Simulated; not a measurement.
# Charge state −1 of V_N in AlN (P6_3mc), part 2 of 2

Aim: the structure, spin and electronic states of V_N in AlN (P6_3mc) with charge −1. The model is a cell of 96 host atoms with 1 N taken out.

Plane-wave PAW DFT, r2SCAN; relaxation and single points of a defect supercell at fixed charge in a uniform background.

So far. Step 2 (Relaxing the atoms, r2SCAN): After 60 cycles the residual stands at 0.51, against 0.15 at cycle 31 and a least value of 0.038. The cap of 60 cycles in the input ended the loop.

## (4) Levels and charges at this geometry

Level of this step: plane-wave PAW DFT, r2SCAN; single point of a charged defect supercell on the structure relaxed with r2SCAN; PAW set soft_1.

Defect states can disperse in a cell of this size, so the energy is taken again at a 2×2×2 shifted mesh, on the relaxed structure. This run also reports how far each state near the gap is spread.

The sampling is now a 2×2×2 shifted mesh.

Input file qm1.point/input.yaml:

```yaml
crystal:
  checkpoint: "../qm1.relax_smeared.run"
  host: checkpoint
total_charge: -1
basis:
  ecutwfc: 500
  xc_grid: 2
hamiltonian:
  xc: r2scan
  pseudopotentials: { kind: paw, paw: { folder: soft_1 } }
kpoints:
  mp_grid: { grid: [2, 2, 2], shift: [0.5, 0.5, 0.5] }
scf:
  occupations: { method: fermi_dirac, width: 0.01 }
  max_iter: 60
output:
  forces: true
  eigenvalues: true
  charged_corrections:
    epsilon: [4.49, 4.49, 4.72]
    static_epsilon: [8.15, 8.15, 9.65]
    defect_position: [0.666667, 0.5, 0.440398]
  eigenstates: { localisation: true }
  populations: true
  band_densities: [{ bands: [v1, v1] }, { bands: [c1, c1] }]
  write_density: true
  write_potential: true
  volumetric_format: npy
  elf: true
checkpoint:
  read: "../qm1.relax_smeared.run"
  write: "../qm1.point.run"
  compress: false
  write_wavefunctions: false
  write_every: 100000
```

On the command line:

```sh
$ dft run input.yaml --threads 8 --pin off --max-ram 15073MiB --backend cpu --events-out ev --progress --plain --runs-dir out
```

Numbers of over 12 decimals in the logs are rounded to 6 here.

The program printed:

```text
[...]
crystal.checkpoint: the structure is that of <dir>, a `relax` run, at its step 14: its result, under r2scan at a charge of -1 e; 95 atoms read, 0 with a starting moment; crystal.structure_sha256 for this input is
[...]
Crystal: 95 atoms, lattice volume = 998.542 Å³
Basis set: ecut = 500 eV, 25363 PW (Γ), exchange–correlation on 160×160×150 points (8 copies of the dense FFT grid, shifted against one another)
Bands: 285, of which v1, the nominal top of the filled ones, is band 190 counted from 1 (189 counted from 0)
Symmetry: 1 space group operations
[...]
k-points: 4 of 8 (time reversal used)
[...]
Stability of the state it starts from, as read at its close in the unpolarized treatment: not read negative (Ritz values of 1 − χ₀K, real part plus size of imaginary part, from 1.0 to 1.5, by its mixing steps under no symmetry)
[...]
SCF iter   5: F=-44165.120575 eV  HF=-44165.120575 eV  |F-HF|=3.81e-8  |Δ(HF+E_count)|=   2.64e-7  Δρ=3.15e-6  dr2=9.23e-8  dr2_τ=1.43e-8  ethr=2.63e-11  ⟨swp⟩=13.0  Hψ=7154  notcnv=0
SCF 1 converged in 5 iterations: F = -44165.120575 eV  dr2 = 9.23e-8
[...]
SCF converged after 5 iterations
Free energy (F): -44165.120575 eV
[...]
Internal energy: -44165.120575 eV  (E = F + TS)
E sigma→0 (E₀):  -44165.120575 eV
Fermi energy:    10.999339 eV
[...]
--- Forces (eV/Å), atoms counted from 1 ---
  atom   1  Al    -0.00195794    -0.00754378    -0.00276213
  atom   2  Al     0.00133466    -0.00616460    -0.00461154
  [... 49 atoms left out ...]
  atom  52  Al     0.01373480    -0.00106167     0.00627342
  [... 2 atoms left out ...]
  atom  55  N     -0.01075703     0.00876558    -0.00214150
  [... 2 atoms left out ...]
  atom  58  N      0.00457901     0.00253302     0.00021095
  [... 15 atoms left out ...]
  atom  74  Al    -0.00594196    -0.03211578    -0.01193673
  [... 2 atoms left out ...]
  atom  77  Al    -0.00887501     0.01403901     0.02208716
  atom  78  Al     0.00270745    -0.00380598     0.02398139
  [... 1 atom left out ...]
  atom  80  N      0.02271403    -0.00732267    -0.00018275
  [... 1 atom left out ...]
  atom  82  N      0.00855154     0.01280365     0.00929409
  [... 2 atoms left out ...]
  atom  85  Al    -0.00207988     0.00064359    -0.01309070
  [... 9 atoms left out ...]
  atom  95  N      0.00097331     0.00431964     0.00785683
  max |Σ_I F_I| component: 1.07e-2 eV/Å
[...]
F Makov-Payne    = n/a  (the rows are of the electrons' constant alone; dft place-levels tells what screens the charge)
[...]
--- Band table (eV) ---
[...]
[... further k-points left out ...]
--- Löwdin populations: 95 sites ---
  site symbol       q [e]
     0     Al      1.8725
     1     Al      1.8728
  [... 49 atoms left out ...]
    51     Al      2.2412
  [... 2 atoms left out ...]
    54      N      6.0438
  [... 2 atoms left out ...]
    57      N      6.0511
  [... 15 atoms left out ...]
    73     Al      2.2593
  [... 2 atoms left out ...]
    76     Al      2.2404
    77     Al      2.2218
  [... 1 atom left out ...]
    79      N      6.0437
  [... 1 atom left out ...]
    81      N      6.0522
  [... 2 atoms left out ...]
    84     Al      1.9162
  [... 9 atoms left out ...]
    94      N      6.0410
  spilling = 0.008598 (of n_electrons = 380.000000)
--- Band densities, each state counted as filled ---
  window                                       electrons  max residual (eV)  cut levels
  bands: [v1, v1]                               2.000000             3.5e-9           0
  bands: [c1, c1]                               2.000000             4.0e-4           0
```

Run time: 62 s. Hardware: 8 threads of Arm Neoverse V2, shared host; peak memory 6.5 GiB; 8 min of CPU time.

Under r2SCAN at a 2×2×2 shifted mesh the largest force component on this structure is 0.06 eV/Å.

States next to the filling edge at the first k-point, on the run's own zero (eigenstates.tsv). The participation number counts the atoms that a state is spread over, of 95; bands count from 0.

| spin | band | energy (eV) | occupation | participation | largest share on | share |
| --- | --- | --- | --- | --- | --- | --- |
| both | 184 | 6.506 | 2.00 | 54.4 | N32 | 0.03 |
| both | 185 | 6.526 | 2.00 | 37.0 | N91 | 0.08 |
| both | 186 | 6.559 | 2.00 | 55.2 | N10 | 0.03 |
| both | 187 | 6.614 | 2.00 | 57.9 | N94 | 0.03 |
| both | 188 | 7.165 | 2.00 | 14.7 | Al78 | 0.13 |
| both | 189 | 10.371 | 2.00 | 11.2 | Al74 | 0.15 |
| both | 190 | 11.639 | 0.00 | 16.1 | Al78 | 0.13 |
| both | 191 | 11.723 | 0.00 | 14.4 | Al52 | 0.13 |
| both | 192 | 12.771 | 0.00 | 42.0 | Al52 | 0.07 |
| both | 193 | 12.879 | 0.00 | 82.3 | N45 | 0.02 |
| both | 194 | 12.963 | 0.00 | 83.2 | Al88 | 0.02 |

Under r2SCAN at the first k-point of a 2×2×2 shifted mesh, the highest filled state is spread over 11 of 95 atoms, and the lowest empty one, 1.27 eV above it, is spread over 16 of 95 atoms.

Löwdin populations of the atoms near the centre, and their excess over far atoms of the same element, which can also hold differences between inequivalent host sites (the log counts sites from 0):

| atom | distance from the centre (Å) | electrons | excess |
| --- | --- | --- | --- |
| Al78 | 1.77 | 2.222 | 0.350 |
| Al77 | 1.81 | 2.240 | 0.369 |
| Al52 | 1.82 | 2.241 | 0.370 |
| Al74 | 1.88 | 2.259 | 0.388 |
| N95 | 2.94 | 6.041 | -0.031 |
| Al85 | 3.01 | 1.916 | 0.045 |
| N55 | 3.01 | 6.044 | -0.029 |
| N80 | 3.01 | 6.044 | -0.029 |

Smooth density of the highest filled band in the ac plane at fractional y = 0.500, through the centre, with atoms of Al and N within 0.45 Å of it.

Ten steps, logarithmic in the rise over the least value, from '_' (0.00 Å⁻³) to '@' (0.18 Å⁻³), each cell a mean:
```
____________________________________________________________
__________....______________________________________________
__________..________________________________________________
____________________________________________________________
____________________________________________________________
______________......________________________________________
______________..::::....______________________....__..______
__________________..--::____..::::--====--::__..::....______
__________________..::..__::==++********++--..__::__________
__________________..____::==**##%%%%%%##**==..__....________
______________________..==++##%%@@@@@@%%**--..__....________
______________________..--++##%%@@@@@@%%++..::::::::..______
________________________::==**%%@@@@%%**::==****==::..______
__________________________::==**####++::==##%%%%##++::______
____________________________::======..--##%%@@@@@@##==..____
____________________________..::::__::++%%@@@@@@%%**--..____
____________________________________::==**%%%%%%**--..______
______________________________________..--==++==--++==::..__
______________________________________..::..::++%%@@##--____
____________________....______________....::--**%%@@**--..__
..______________________________________....::----##%%**--::
..______________________________________________::****++==::
..______________________________________________::==++++--::
..________________________________________________..::--::..
```
Columns run along a (10.8 Å), rows up along c (10.0 Å). Atoms in or near the plane, at fractional coordinates: Al at (0.17, 0.25), Al at (0.34, 0.50), N at (0.17, 0.44), N at (0.33, 0.19), Al at (0.17, 0.75), Al at (0.33, 0.00), N at (0.17, 0.94), N at (0.33, 0.69), Al at (0.68, 0.25), Al at (0.83, 0.48), N at (0.85, 0.17), Al at (0.66, 0.74), Al at (0.84, 0.99), N at (0.67, 0.94) and more.

Smooth density of the lowest empty band in the ac plane at fractional y = 0.500, through the centre, with atoms of Al and N within 0.45 Å of it.

Values in units of 1e-2 Å⁻³, 13 rows by 16 columns, each cell a mean:
```
0.0 0.0 0.2 0.2 0.0 0.0 0.0 0.0 0.0 0.0 0.0 0.1 0.0 0.1 0.1 0.0
0.3 0.1 0.1 0.0 0.0 0.1 0.0 0.0 0.0 0.0 0.0 0.0 0.1 0.5 0.7 0.6
0.8 0.2 0.0 0.0 0.0 0.0 0.0 0.0 0.0 0.0 0.0 0.0 0.1 0.9 2.3 1.9
0.5 0.1 0.0 0.0 0.0 0.3 0.1 0.0 0.0 0.1 0.2 0.2 2.0 1.6 1.9 1.4
0.0 0.0 0.0 0.0 0.1 0.3 0.0 0.1 0.0 0.5 2.6 1.9 4.0 8.9 0.6 0.1
0.1 0.0 0.0 0.0 0.0 0.0 0.1 0.5 0.5 0.5 4.2 7.4 4.0 0.6 0.3 0.1
0.0 0.0 0.1 0.1 0.0 0.0 0.1 1.1 3.1 1.8 1.4 7.1 6.1 0.5 0.1 0.1
0.0 0.0 0.2 0.1 0.0 0.0 0.1 1.5 5.7 7.0 2.8 0.9 1.3 0.3 0.1 0.0
0.0 0.0 0.0 0.0 0.0 0.0 0.2 1.6 4.9 8.7 7.6 1.8 0.2 0.0 0.0 0.0
0.0 0.0 0.0 0.0 0.0 0.2 0.1 0.7 1.7 2.9 1.7 0.4 0.1 0.1 0.0 0.0
0.0 0.0 0.0 0.1 0.1 0.4 0.2 0.1 0.1 0.1 0.1 0.1 0.2 0.4 0.1 0.0
0.0 0.0 0.0 0.1 0.1 0.1 0.0 0.0 0.0 0.0 0.1 0.0 0.1 0.0 0.1 0.0
0.0 0.0 0.0 0.0 0.0 0.0 0.0 0.0 0.0 0.0 0.0 0.0 0.0 0.0 0.1 0.0
```
Columns run along a (10.8 Å), rows up along c (10.0 Å). Atoms in or near the plane, at fractional coordinates: Al at (0.17, 0.25), Al at (0.34, 0.50), N at (0.17, 0.44), N at (0.33, 0.19), Al at (0.17, 0.75), Al at (0.33, 0.00), N at (0.17, 0.94), N at (0.33, 0.69), Al at (0.68, 0.25), Al at (0.83, 0.48), N at (0.85, 0.17), Al at (0.66, 0.74), Al at (0.84, 0.99), N at (0.67, 0.94) and more.

Valence density in the ac plane at fractional y = 0.500, through the centre, with atoms of Al and N within 0.45 Å of it. It is the smooth field of the valence electrons, not physical close to the nuclei.

Ten even steps from '0' (0.0 e/Å³) to '9' (3.4 e/Å³), each cell a mean:
```
001389620000000001378620000000
001499720000000001399721000000
000256310000000000256410000000
000011100000000000012100000000
000000000000000000000000000000
000000001332100000000001221000
000000014885200000000013774100
000000014996200000000015996100
000000002453100000000013673100
000000000111000000000001221000
000000000000000000000000000000
000123210000000000000000000000
001379620000000000000000000000
001389720000000000000000000000
000246310000000000000000000000
000011100000000000000000000000
000000000000000000000000000000
000000001232100000000001121000
000000013886200000000002575200
000000014996200000000013898300
000000002563100000000002586200
000000000111000000000000232100
000000000000000000000000000000
000123210000000000122110000000
```
Columns run along a (10.8 Å), rows up along c (10.0 Å). Atoms in or near the plane, at fractional coordinates: Al at (0.17, 0.25), Al at (0.34, 0.50), N at (0.17, 0.44), N at (0.33, 0.19), Al at (0.17, 0.75), Al at (0.33, 0.00), N at (0.17, 0.94), N at (0.33, 0.69), Al at (0.68, 0.25), Al at (0.83, 0.48), N at (0.85, 0.17), Al at (0.66, 0.74), Al at (0.84, 0.99), N at (0.67, 0.94) and more.

From the caveats of place-levels on the r2SCAN run of this state at a 2×2×2 shifted mesh, each cut to its opening words:

- charge −1: its displacements don't fall off away from the defect: farther atoms stand 0.025 Å off the host's places

## (5) Results

```
charge                                                                 : −1
total moment                                                           : none, the run has no spin polarisation
energy over the lowest state of this charge, uncorrected               : 0.12 eV
energy gained in the first finished relaxation of this state as set up : 3.85 eV, from the randomly displaced start
largest displacement from the ideal sites                              : 0.22 Å
atoms nearest to the centre                                            : Al 1.77, Al 1.81, Al 1.82, Al 1.88, N 2.94, Al 3.01, N 3.01, N 3.01, N 3.03, N 3.04 Å
correction by place-levels, image charge and alignment (r2SCAN)        : 0.29 eV
highest filled state at the first k-point                              : spread over 11 of 95 atoms
lowest empty state at the first k-point                                : 1.27 eV above it, spread over 16 of 95 atoms
```

In words: At charge −1 the cell relaxes by 3.85 eV from its start (a figure that depends in part on that start) in its first finished relaxation; after the last one (r2SCAN) atoms stand up to 0.22 Å from the ideal sites; at the first k-point the highest filled state is spread over 11 of 95 atoms and the lowest empty one lies 1.27 eV above it. place-levels (r2SCAN) holds charge −1 at 2 μB (lowest) and 0 μB (0.12 eV over the lowest), and puts (0/−1) at 4.16 eV above the valence top, with a gap of 4.87 eV. Another run of this charge, with another spin or start, lies 0.12 eV lower under r2SCAN at a 2×2×2 shifted mesh, a margin that sampling or further relaxation can turn. The energy fell by 3.847 eV from the randomly displaced start; against the sites as typed, Al77 ends farthest off, by 0.22 Å, once the mean shift is taken out. Fixed occupations did not converge here, and a width of 0.01 eV did. Limits: r2SCAN makes the gap too small and tends to spread out bound carriers.

[Logs are printed without paths, hosts, clocks, repeated set-up lines and the standing remarks that a program may print on its own settings, such as how far it seeks lower states.]

[Hosts, paths, dates, database ids (printed as entryN), source tags and the programs' standing remarks are cut or masked in the printed files.]

[A defect's name tells the site on which it was built; relaxed atoms can leave that site.]

[For some hosts the program warned that the k-mesh of the response run may be too coarse for force constants and the static dielectric constant; such warnings are not shown here.]
